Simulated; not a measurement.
# Fe3Ge: parallel and opposed starts

Does Fe3Ge prefer parallel or opposed moments?

Program: an electronic-structure code. Level of theory: PBEsol; plane-wave spin-polarised DFT, collinear, default PAW files, self-consistent single point. Results are calculated unless marked as measured.

## 1. The starting structure

It takes space group Pm-3m (No. 221, cubic). Conventional cell: a = 3.661 Å, b = 3.661 Å, c = 3.661 Å, α = 90.00°, β = 90.00°, γ = 90.00°. Nearest to Fe lie 4 Ge at 2.59 Å and 8 Fe at 2.59 Å. Nearest to Ge lie 12 Fe at 2.59 Å. Farther neighbours are not listed.

Coordinates:

```cif
data_structure
_symmetry_space_group_name_H-M 'Pm-3m'
_symmetry_Int_Tables_number 221
_cell_length_a 3.6605
_cell_length_b 3.6605
_cell_length_c 3.6605
_cell_angle_alpha 90.000
_cell_angle_beta 90.000
_cell_angle_gamma 90.000
_cell_volume 49.05
loop_
_atom_site_label
_atom_site_type_symbol
_atom_site_symmetry_multiplicity
_atom_site_Wyckoff_symbol
_atom_site_fract_x
_atom_site_fract_y
_atom_site_fract_z
_atom_site_occupancy
Fe1 Fe 3 c 0.00000 0.50000 0.50000 1
Ge1 Ge 1 a 0.00000 0.00000 0.00000 1
```

## 2. Order 1, typed as ferro +++

The density is converged from the given moments; the state reached depends on that start.

All moments start parallel, the simplest order.

Contents of input.yaml:

```yaml
crystal:
  lattice:
    - [3.66050052, 0.0, 0.0]
    - [0.0, 3.66050052, 0.0]
    - [0.0, 0.0, 3.66050052]
  atoms:
    - { symbol: Fe, position: [0.0, 0.5, 0.5], spin: 2.8 }
    - { symbol: Fe, position: [0.5, 0.5, 0.0], spin: 2.8 }
    - { symbol: Fe, position: [0.5, 0.0, 0.5], spin: 2.8 }
    - { symbol: Ge, position: [0.0, 0.0, 0.0] }
magnetization:
  spin_polarized: true
kpoints:
  mp_grid: { grid: [10, 10, 10] }
hamiltonian:
  xc: pbesol
scf:
  occupations: { method: fermi_dirac, width: 0.1 }
  lower_state_search: "off"
checkpoint:
  write: ground.run
  compress: false
  write_wavefunctions: false
  write_every: 100000
```

Started as:

```sh
dft run input.yaml --threads 4 --pin off --max-ram 8192MiB --backend cpu --events-out ev --progress --plain --runs-dir out
```

Numbers of over 12 decimals in the logs are rounded to 6 here.

The log of the run:

```text
Engine: dft, aarch64-unknown-linux-gnu
Pseudopotentials: kind: paw
Pseudopotential: Fe, paw, valence charge 16, recommended cutoff 420 eV (normal), Fe.paw
Pseudopotential: Ge, paw, valence charge 14, recommended cutoff 420 eV (normal), Ge.paw
Functional definition: PBEsol
  exchange = pbesol_x
  correlation = pbesol_c
Crystal: 4 atoms, lattice volume = 49.048 Å³
Basis set: ecut = 420 eV, 949 PW (Γ)
Bands: 43, of which v1, the nominal top of the filled ones, is band 31 counted from 1 (30 counted from 0)
Symmetry: 48 space group operations
Space group: Pm-3m (ITA 221), of the structure as read, at distance tolerance 3.7e-5 Å
Magnetic group: BNS 221.92 (UNI 1594), of the structure as read, at distance tolerance 3.7e-5 Å
k-points: 56 of 1000
Non-local potential: Fe, projectors of the file, l = 0: 3, l = 1: 2, l = 2: 3, l = 3: 1
Non-local potential: Ge, projectors of the file, l = 0: 2, l = 1: 2, l = 2: 3, l = 3: 1
PAW form: soft (Blöchl's): semilocal exchange-correlation on the pseudo side does not see the compensation charge
PAW frozen core: Fe, regenerated for the run's functional, and the local potential with it (the file was generated under x = pbe(κ = 0.804, μ = 0.219515), c = pbe(β = 0.066725))
PAW frozen core: Ge, regenerated for the run's functional, and the local potential with it (the file was generated under x = pbe(κ = 0.804, μ = 0.219515), c = pbe(β = 0.066725))
PAW one-centre angular grid: Fe, 590 points (default); XC on 64 Gauss nodes
PAW one-centre angular grid: Ge, 590 points (default); XC on 64 Gauss nodes
Initial density: superposition of atomic densities (chi_scale 0.1, normalization cell)
Starting moments: Σ|m| = 8.4 μB on 3 of 4 sites
Initial wavefunctions: pseudopotential atomic-orbital guess
Functional: x = pbesol(κ = 0.804, μ = 0.123457), c = pbesol(β = 0.046)
iter 1 solved again at ethr=1.80e-3 eV; its pass at ethr=3.10e-3 eV (dr2=1.12e0 eV) is discarded
SCF iter   1: F=—  HF=-17600.362609 eV  |F-HF|=—  |Δ(HF+E_count)|=         —  Δρ=4.34e-2 (↑4.34e-2 ↓3.89e-2)  dr2=1.12e0  dr2_m=5.29e-1  M=6.741 μB ∫|m|=7.008 μB  β_m=0.30  ethr=1.80e-3  ⟨swp⟩=1.4  Hψ=21656  notcnv=0
preconditioner: auto → Kerker (q_TF=auto, 2.837 Å⁻¹)  [metal: Δε(μ)=0.003 eV  Ē_g=13.652 eV  σ=0.100 eV  W_gap=0.01  n_scr=18 (ndim 8)  ℏωp=32.7 eV  f_vac=0.000  D(μ)=3.63/eV (n_scr^D=32)]
spin=Collinear: Kerker preconditioning applied to the charge; magnetization (m = ρ↑ − ρ↓) channel mixes plain (no charge-response kernel on spin).
SCF iter   2: F=—  HF=-17600.448215 eV  |F-HF|=—  |Δ(HF+E_count)|=   8.56e-2  Δρ=3.35e-2 (↑3.35e-2 ↓2.92e-2)  dr2=6.90e-1  dr2_m=2.97e-1  M=6.662 μB ∫|m|=6.979 μB  β_m=0.30  ethr=1.80e-3  ⟨swp⟩=2.0  Hψ=5681  notcnv=0
SCF iter   3: F=—  HF=-17600.351968 eV  |F-HF|=—  |Δ(HF+E_count)|=   9.62e-2  Δρ=1.78e-2 (↑1.59e-2 ↓1.78e-2)  dr2=1.20e-2  dr2_m=1.22e-1  M=6.691 μB ∫|m|=7.038 μB  β_m=0.30  ethr=1.11e-3  ⟨swp⟩=2.8  Hψ=8324  notcnv=0  defer=26
SCF iter   4: F=—  HF=-17600.412337 eV  |F-HF|=—  |Δ(HF+E_count)|=   6.04e-2  Δρ=1.41e-2 (↑1.21e-2 ↓1.41e-2)  dr2=9.81e-3  dr2_m=7.31e-2  M=6.637 μB ∫|m|=7.015 μB  β_m=0.30  ethr=1.94e-5  ⟨swp⟩=2.8  Hψ=8827  notcnv=0  defer=27
SCF iter   5: F=—  HF=-17600.445341 eV  |F-HF|=—  |Δ(HF+E_count)|=   3.30e-2  Δρ=1.01e-2 (↑9.61e-3 ↓1.01e-2)  dr2=1.86e-3  dr2_m=4.24e-2  M=6.606 μB ∫|m|=7.006 μB  β_m=0.30  ethr=1.58e-5  ⟨swp⟩=2.0  Hψ=7025  notcnv=0  defer=27
SCF iter   6: F=—  HF=-17600.465162 eV  |F-HF|=—  |Δ(HF+E_count)|=   1.98e-2  Δρ=7.66e-3 (↑7.66e-3 ↓7.61e-3)  dr2=1.62e-4  dr2_m=2.61e-2  M=6.573 μB ∫|m|=6.991 μB  β_m=0.30  ethr=3.00e-6  ⟨swp⟩=2.2  Hψ=7841  notcnv=0  defer=27
SCF iter   7: F=—  HF=-17600.477468 eV  |F-HF|=—  |Δ(HF+E_count)|=   1.23e-2  Δρ=5.97e-3 (↑5.97e-3 ↓5.90e-3)  dr2=6.31e-5  dr2_m=1.58e-2  M=6.550 μB ∫|m|=6.981 μB  β_m=0.30  ethr=2.62e-7  ⟨swp⟩=2.0  Hψ=8378  notcnv=0  defer=27
Mixer restart at iter 7: flushing history
spin-set hold released at iteration 7 (site moments contracting): the magnetisation degrees of freedom join the quasi-Newton model from the next iteration; the mixer history was flushed
SCF iter   8: F=—  HF=-17600.484379 eV  |F-HF|=—  |Δ(HF+E_count)|=   6.91e-3  Δρ=4.69e-3 (↑4.69e-3 ↓4.63e-3)  dr2=5.32e-5  dr2_m=9.73e-3  M=6.532 μB ∫|m|=6.972 μB  β_m=0.65  ethr=1.02e-7  ⟨swp⟩=2.0  Hψ=8403  notcnv=0  defer=27
SCF iter   9: F=—  HF=-17600.493370 eV  |F-HF|=—  |Δ(HF+E_count)|=   8.99e-3  Δρ=6.14e-4 (↑4.60e-4 ↓6.14e-4)  dr2=3.33e-5  dr2_m=1.21e-4  M=6.468 μB ∫|m|=6.937 μB  β_m=0.82  ethr=8.57e-8  ⟨swp⟩=3.2  Hψ=9980  notcnv=0  defer=27
SCF iter  10: F=—  HF=-17600.493464 eV  |F-HF|=—  |Δ(HF+E_count)|=   9.36e-5  Δρ=4.36e-4 (↑4.36e-4 ↓9.48e-5)  dr2=6.89e-5  dr2_m=1.86e-5  M=6.462 μB ∫|m|=6.929 μB  β_m=0.76  ethr=5.37e-8  ⟨swp⟩=2.0  Hψ=7894  notcnv=0  defer=27
SCF iter  11: F=—  HF=-17600.493452 eV  |F-HF|=—  |Δ(HF+E_count)|=   1.18e-5  Δρ=2.22e-4 (↑1.25e-4 ↓2.22e-4)  dr2=4.20e-5  dr2_m=1.94e-6  M=6.460 μB ∫|m|=6.927 μB  β_m=0.64  ethr=5.37e-8  ⟨swp⟩=2.0  Hψ=8403  notcnv=0  defer=27
SCF iter  12: F=—  HF=-17600.493447 eV  |F-HF|=—  |Δ(HF+E_count)|=   5.15e-6  Δρ=8.85e-5 (↑3.20e-5 ↓8.85e-5)  dr2=5.25e-6  dr2_m=6.39e-7  M=6.460 μB ∫|m|=6.926 μB  β_m=0.65  ethr=5.37e-8  ⟨swp⟩=1.7  Hψ=5369  notcnv=0  defer=27
SCF iter  13: F=—  HF=-17600.493446 eV  |F-HF|=—  |Δ(HF+E_count)|=   1.11e-6  Δρ=2.76e-5 (↑8.36e-6 ↓2.76e-5)  dr2=3.61e-7  dr2_m=9.45e-8  M=6.459 μB ∫|m|=6.925 μB  β_m=0.73  ethr=8.46e-9  ⟨swp⟩=2.0  Hψ=6090  notcnv=0  defer=27
SCF iter  14: F=-17600.493446 eV  HF=-17600.493446 eV  |F-HF|=1.30e-8  |Δ(HF+E_count)|=   6.53e-8  Δρ=5.54e-6 (↑5.54e-6 ↓4.49e-6)  dr2=2.26e-8  dr2_m=2.39e-9  M=6.459 μB ∫|m|=6.925 μB  ethr=1.61e-10  ⟨swp⟩=1.1  Hψ=12002  notcnv=0
SCF 1 converged in 14 iterations: F = -17600.493446 eV  dr2 = 2.26e-8
  greatest PAW one-centre occupation: 1.002 electrons in one spin orbital (limit 2), on the Fe atom at site 0 (counted from 0), in its partial waves of l = 1
SCF converged after 14 iterations
Magnetization: 6.4593 μB (34.2297 up, 27.7703 down)
Absolute magnetization: 6.9270 μB (∫|ρ↑−ρ↓|, with the PAW one-centre terms)
Spin contamination: 0.1138 ħ² per cell (⟨S²⟩ above its minimum at these occupations)
Per-site moments (μB) at R_I (Å): [(2.212434, 1.067700), (2.212434, 1.067700), (2.212434, 1.067700), (-0.114514, 1.067700)]
Free energy (F): -17600.493446 eV
Harris-Foulkes:  -17600.493446 eV  (|F-HF|=1.30e-8)
Internal energy: -17600.382447 eV  (E = F + TS)
E sigma→0 (E₀):  -17600.437946 eV
Entropy (-TS):   -0.110999 eV (-27.750 meV/atom)
Fermi energy:    17.640757 eV
--- Per-component energies (eV) ---
  E_band       = -719.586834
  E_kinetic    = 1164.501607
  E_local      = -8277.053632  (includes V_loc(G=0)·N_el)
  E_nonlocal   = 1084.840198
  E_hartree    = 3519.422842
  E_xc         = -426.424297
  E_vxc        = -519.232909  (∫ρ·V_xc dr)
  E_paw        = -5987.577035  (= ΣΔE_a)
  E_vpaw       = -1211.506688  (= ΣTr[D̂ρ^β])
  E_aug_tail   = 0.002689  (compensation charges beyond the density's cutoff)
  E_ewald      = -8679.550360
  E_core_change = 1.455541  (= ΣΔE_core)
  E_smearing   = -0.110999  (= −TS)
  E_closure    = 0.000000  (closes the sum)
  Σ components = -17600.493446   (vs F -17600.493446, Δ=0.00e0)
```

Elapsed: 5.7 s, on 4 threads of Arm Neoverse V1, shared host; peak memory 0.46 GiB; 22 s of CPU time.

The column dr2 measures how far the density is from self-consistency, as an energy; F and HF (Harris–Foulkes) agree once it is small.

Site moment by atom:

| atom | site moment (μB) |
| --- | --- |
| Fe1 | 2.21 |
| Fe2 | 2.21 |
| Fe3 | 2.21 |
| Ge4 | -0.11 |

The run ends ferromagnetic, with moments up to 2.21 μB.

## 3. Start 2: antiferro q=(0,0,1/2) +−+−−+

Wavevectors q are in fractions of the reciprocal vectors of the first cell as typed.

Opposed moments come next; the k mesh has the same density, so that energies compare.

This order needs a doubled cell of 8 atoms.

input.yaml, the sections that differ from step 2:

```yaml
crystal:
  lattice:
    - [3.66050052, 0.0, 0.0]
    - [0.0, 3.66050052, 0.0]
    - [0.0, 0.0, 7.32100104]
  atoms:
    - { symbol: Fe, position: [0.0, 0.5, 0.25], spin: 2.8 }
    - { symbol: Fe, position: [0.0, 0.5, 0.75], spin: -2.8 }
    - { symbol: Fe, position: [0.5, 0.5, 0.0], spin: 2.8 }
    - { symbol: Fe, position: [0.5, 0.5, 0.5], spin: -2.8 }
    - { symbol: Fe, position: [0.5, 0.0, 0.25], spin: -2.8 }
    - { symbol: Fe, position: [0.5, 0.0, 0.75], spin: 2.8 }
    - { symbol: Ge, position: [0.0, 0.0, 0.0] }
    - { symbol: Ge, position: [0.0, 0.0, 0.5] }
kpoints:
  mp_grid: { grid: [10, 10, 5] }
output:
  write_density: true
  write_potential: true
  elf: true
  volumetric_format: npy
# magnetization, hamiltonian, scf, checkpoint: as in step 2
```

The log of the run:

```text
[...]
Crystal: 8 atoms, lattice volume = 98.096 Å³
Basis set: ecut = 420 eV, 1921 PW (Γ)
Bands: 85, of which v1, the nominal top of the filled ones, is band 62 counted from 1 (61 counted from 0)
Symmetry: 8 space group operations
[...]
k-points: 63 of 500 (time reversal used)
[...]
Starting moments: Σ|m| = 16.8 μB on 6 of 8 sites
Starting magnetic order: antiferromagnet; a translation exchanges its spin sublattices: spin-degenerate at every k-point
[...]
SCF iter  20: F=-35199.943938 eV  HF=-35199.943938 eV  |F-HF|=2.03e-8  |Δ(HF+E_count)|=   8.83e-8  Δρ=3.43e-6 (↑3.43e-6 ↓3.43e-6)  dr2=2.99e-8  dr2_m=1.63e-9  M=0.000 μB ∫|m|=12.256 μB  ethr=8.06e-11  ⟨swp⟩=8.4  Hψ=18448  notcnv=0
SCF 1 converged in 20 iterations: F = -35199.943938 eV  dr2 = 2.99e-8
[...]
SCF converged after 20 iterations
Magnetization: 0.0000 μB (62.0000 up, 62.0000 down)
Absolute magnetization: 12.2592 μB (∫|ρ↑−ρ↓|, with the PAW one-centre terms)
[...]
Per-site moments (μB) at R_I (Å): [(1.939398, 1.067700), (-1.939398, 1.067700), (2.030501, 1.067700), (-2.030501, 1.067700), (-1.939398, 1.067700), (1.939398, 1.067700), (-0.015557, 1.067700), (0.015557, 1.067700)]
Free energy (F): -35199.943938 eV
[...]
Internal energy: -35199.574062 eV  (E = F + TS)
E sigma→0 (E₀):  -35199.759000 eV
Entropy (-TS):   -0.369876 eV (-46.235 meV/atom)
Fermi energy:    17.435396 eV
[...]
--- Band table (eV; the first three rows and the last of 126) ---
  k-point 0 ↑: bands = [... 58 lower, 16.9570, 17.0019, 17.0019, 17.3135, 17.5265, 17.6505, 18.2744, 18.3920, ... 19 higher]
  k-point 1 ↑: bands = [... 58 lower, 17.1630, 17.1630, 17.1994, 17.3107, 17.5647, 17.6718, 18.2332, 18.3802, ... 19 higher]
  k-point 2 ↑: bands = [... 58 lower, 17.2996, 17.2996, 17.3061, 17.3329, 17.6768, 17.7173, 18.1551, 18.3482, ... 19 higher]
  k-point 62 ↓: bands = [... 58 lower, 16.3309, 16.7505, 16.8499, 17.0413, 17.5047, 17.7287, 17.7287, 17.8618, ... 19 higher]
```

Run time: 39 s. Hardware: 4 threads; peak memory 0.88 GiB.

Site moment by atom:

| atom | site moment (μB) |
| --- | --- |
| Fe1 | 1.94 |
| Fe2 | -1.94 |
| Fe3 | 2.03 |
| Fe4 | -2.03 |
| Fe5 | -1.94 |
| Fe6 | 1.94 |
| Ge7 | -0.02 |
| Ge8 | 0.02 |

The run ends antiferromagnetic, with moments up to 2.03 μB, 130 meV an atom above the first run in free energy.

## 4. Start 3: antiferro q=(0,1/2,1/2) +−+−+−

A self-consistent run from these starting moments shows which magnetic state they lead to.

The cell is doubled to 8 atoms to hold this order.

This run holds the same structure in another cell (b 3.661 → 7.321 Å, c 7.321 → 5.177 Å, α 90.0 → 45.0°).

input.yaml, the sections that differ from step 3:

```yaml
crystal:
  lattice:
    - [3.66050052, 0.0, 0.0]
    - [0.0, 7.32100104, 0.0]
    - [0.0, 3.66050052, 3.66050052]
  atoms:
    - { symbol: Fe, position: [0.0, 0.0, 0.5], spin: 2.8 }
    - { symbol: Fe, position: [0.0, 0.5, 0.5], spin: -2.8 }
    - { symbol: Fe, position: [0.5, 0.25, 0.0], spin: 2.8 }
    - { symbol: Fe, position: [0.5, 0.75, 0.0], spin: -2.8 }
    - { symbol: Fe, position: [0.5, 0.75, 0.5], spin: 2.8 }
    - { symbol: Fe, position: [0.5, 0.25, 0.5], spin: -2.8 }
    - { symbol: Ge, position: [0.0, 0.0, 0.0] }
    - { symbol: Ge, position: [0.0, 0.5, 0.0] }
kpoints:
  mp_grid: { grid: [10, 5, 10] }
# magnetization, hamiltonian, scf, checkpoint: as in step 3
# output: removed
```

The log of the run:

```text
[...]
Crystal: 8 atoms, lattice volume = 98.096 Å³
Basis set: ecut = 420 eV, 1901 PW (Γ)
Bands: 85, of which v1, the nominal top of the filled ones, is band 62 counted from 1 (61 counted from 0)
Symmetry: 4 space group operations
[...]
k-points: 108 of 500 (time reversal used)
[...]
Starting moments: Σ|m| = 16.8 μB on 6 of 8 sites
[...]
Per-site moments (μB) at R_I (Å): [(2.121990, 1.067700), (-2.121990, 1.067700), (2.009946, 1.067700), (-2.009946, 1.067700), (2.009946, 1.067700), (-2.009946, 1.067700), (-0.00183562, 1.067700), (0.00183562, 1.067700)]
Free energy (F): -35200.217593 eV
[...]
Internal energy: -35199.902073 eV  (E = F + TS)
E sigma→0 (E₀):  -35200.059833 eV
Entropy (-TS):   -0.315520 eV (-39.440 meV/atom)
Fermi energy:    17.420993 eV
[...]
[key lines of the parts left out:]
SCF converged after 21 iterations
Magnetization: 0.0000 μB (62.0000 up, 62.0000 down)
```

Run time: 65 s. Hardware: 4 threads; peak memory 1.2 GiB.

Site moment by atom:

```
atom  site moment (μB)
 Fe1              2.12
 Fe2             -2.12
 Fe3              2.01
 Fe4             -2.01
 Fe5              2.01
 Fe6             -2.01
 Ge7              0.00
 Ge8              0.00
```

The run ends antiferromagnetic, with moments up to 2.12 μB, 96.2 meV an atom above the first run in free energy.

## 5. Order 4, typed as antiferro q=(0,0,1/2) +−+−+−

This order needs a doubled cell of 8 atoms.

input.yaml, the sections that differ from step 4:

```yaml
crystal:
  lattice:
    - [3.66050052, 0.0, 0.0]
    - [0.0, 3.66050052, 0.0]
    - [0.0, 0.0, 7.32100104]
  atoms:
    - { symbol: Fe, position: [0.0, 0.5, 0.25], spin: 2.8 }
    - { symbol: Fe, position: [0.0, 0.5, 0.75], spin: -2.8 }
    - { symbol: Fe, position: [0.5, 0.5, 0.0], spin: 2.8 }
    - { symbol: Fe, position: [0.5, 0.5, 0.5], spin: -2.8 }
    - { symbol: Fe, position: [0.5, 0.0, 0.25], spin: 2.8 }
    - { symbol: Fe, position: [0.5, 0.0, 0.75], spin: -2.8 }
    - { symbol: Ge, position: [0.0, 0.0, 0.0] }
    - { symbol: Ge, position: [0.0, 0.0, 0.5] }
kpoints:
  mp_grid: { grid: [10, 10, 5] }
# magnetization, hamiltonian, scf, checkpoint: as in step 4
```

The log of the run:

```text
[...]
Crystal: 8 atoms, lattice volume = 98.096 Å³
Basis set: ecut = 420 eV, 1921 PW (Γ)
Bands: 85, of which v1, the nominal top of the filled ones, is band 62 counted from 1 (61 counted from 0)
Symmetry: 8 space group operations
[...]
k-points: 63 of 500 (time reversal used)
[...]
Starting moments: Σ|m| = 16.8 μB on 6 of 8 sites
[...]
Per-site moments (μB) at R_I (Å): [(2.199652, 1.067700), (-2.199652, 1.067700), (2.054075, 1.067700), (-2.054075, 1.067700), (2.199652, 1.067700), (-2.199652, 1.067700), (-0.016894, 1.067700), (0.016894, 1.067700)]
Free energy (F): -35200.424045 eV
[...]
Internal energy: -35200.084903 eV  (E = F + TS)
E sigma→0 (E₀):  -35200.254474 eV
Entropy (-TS):   -0.339142 eV (-42.393 meV/atom)
Fermi energy:    17.481675 eV
[...]
[key lines of the parts left out:]
SCF converged after 21 iterations
Magnetization: 0.0000 μB (62.0000 up, 62.0000 down)
```

Run time: 32 s. Hardware: 4 threads; peak memory 0.87 GiB; 2.1 min of CPU time.

The run ends antiferromagnetic, with moments up to 2.20 μB, 70.4 meV an atom above the first run in free energy.

[end of part 1 of 2]

[Logs and program files are shortened in this print: banners, set-up blocks, solver, clock and traceback lines can be left out without a mark of their own.]

[Logs are printed without paths, hosts, clocks, repeated set-up lines and the standing remarks that a program may print on its own settings, such as how far it seeks lower states.]

[Hosts, paths, dates, database ids (printed as entryN), source tags and the programs' standing remarks are cut or masked in the printed files.]

[Where a cell is said to come from a database of computed structures, the database is the Materials Project.]
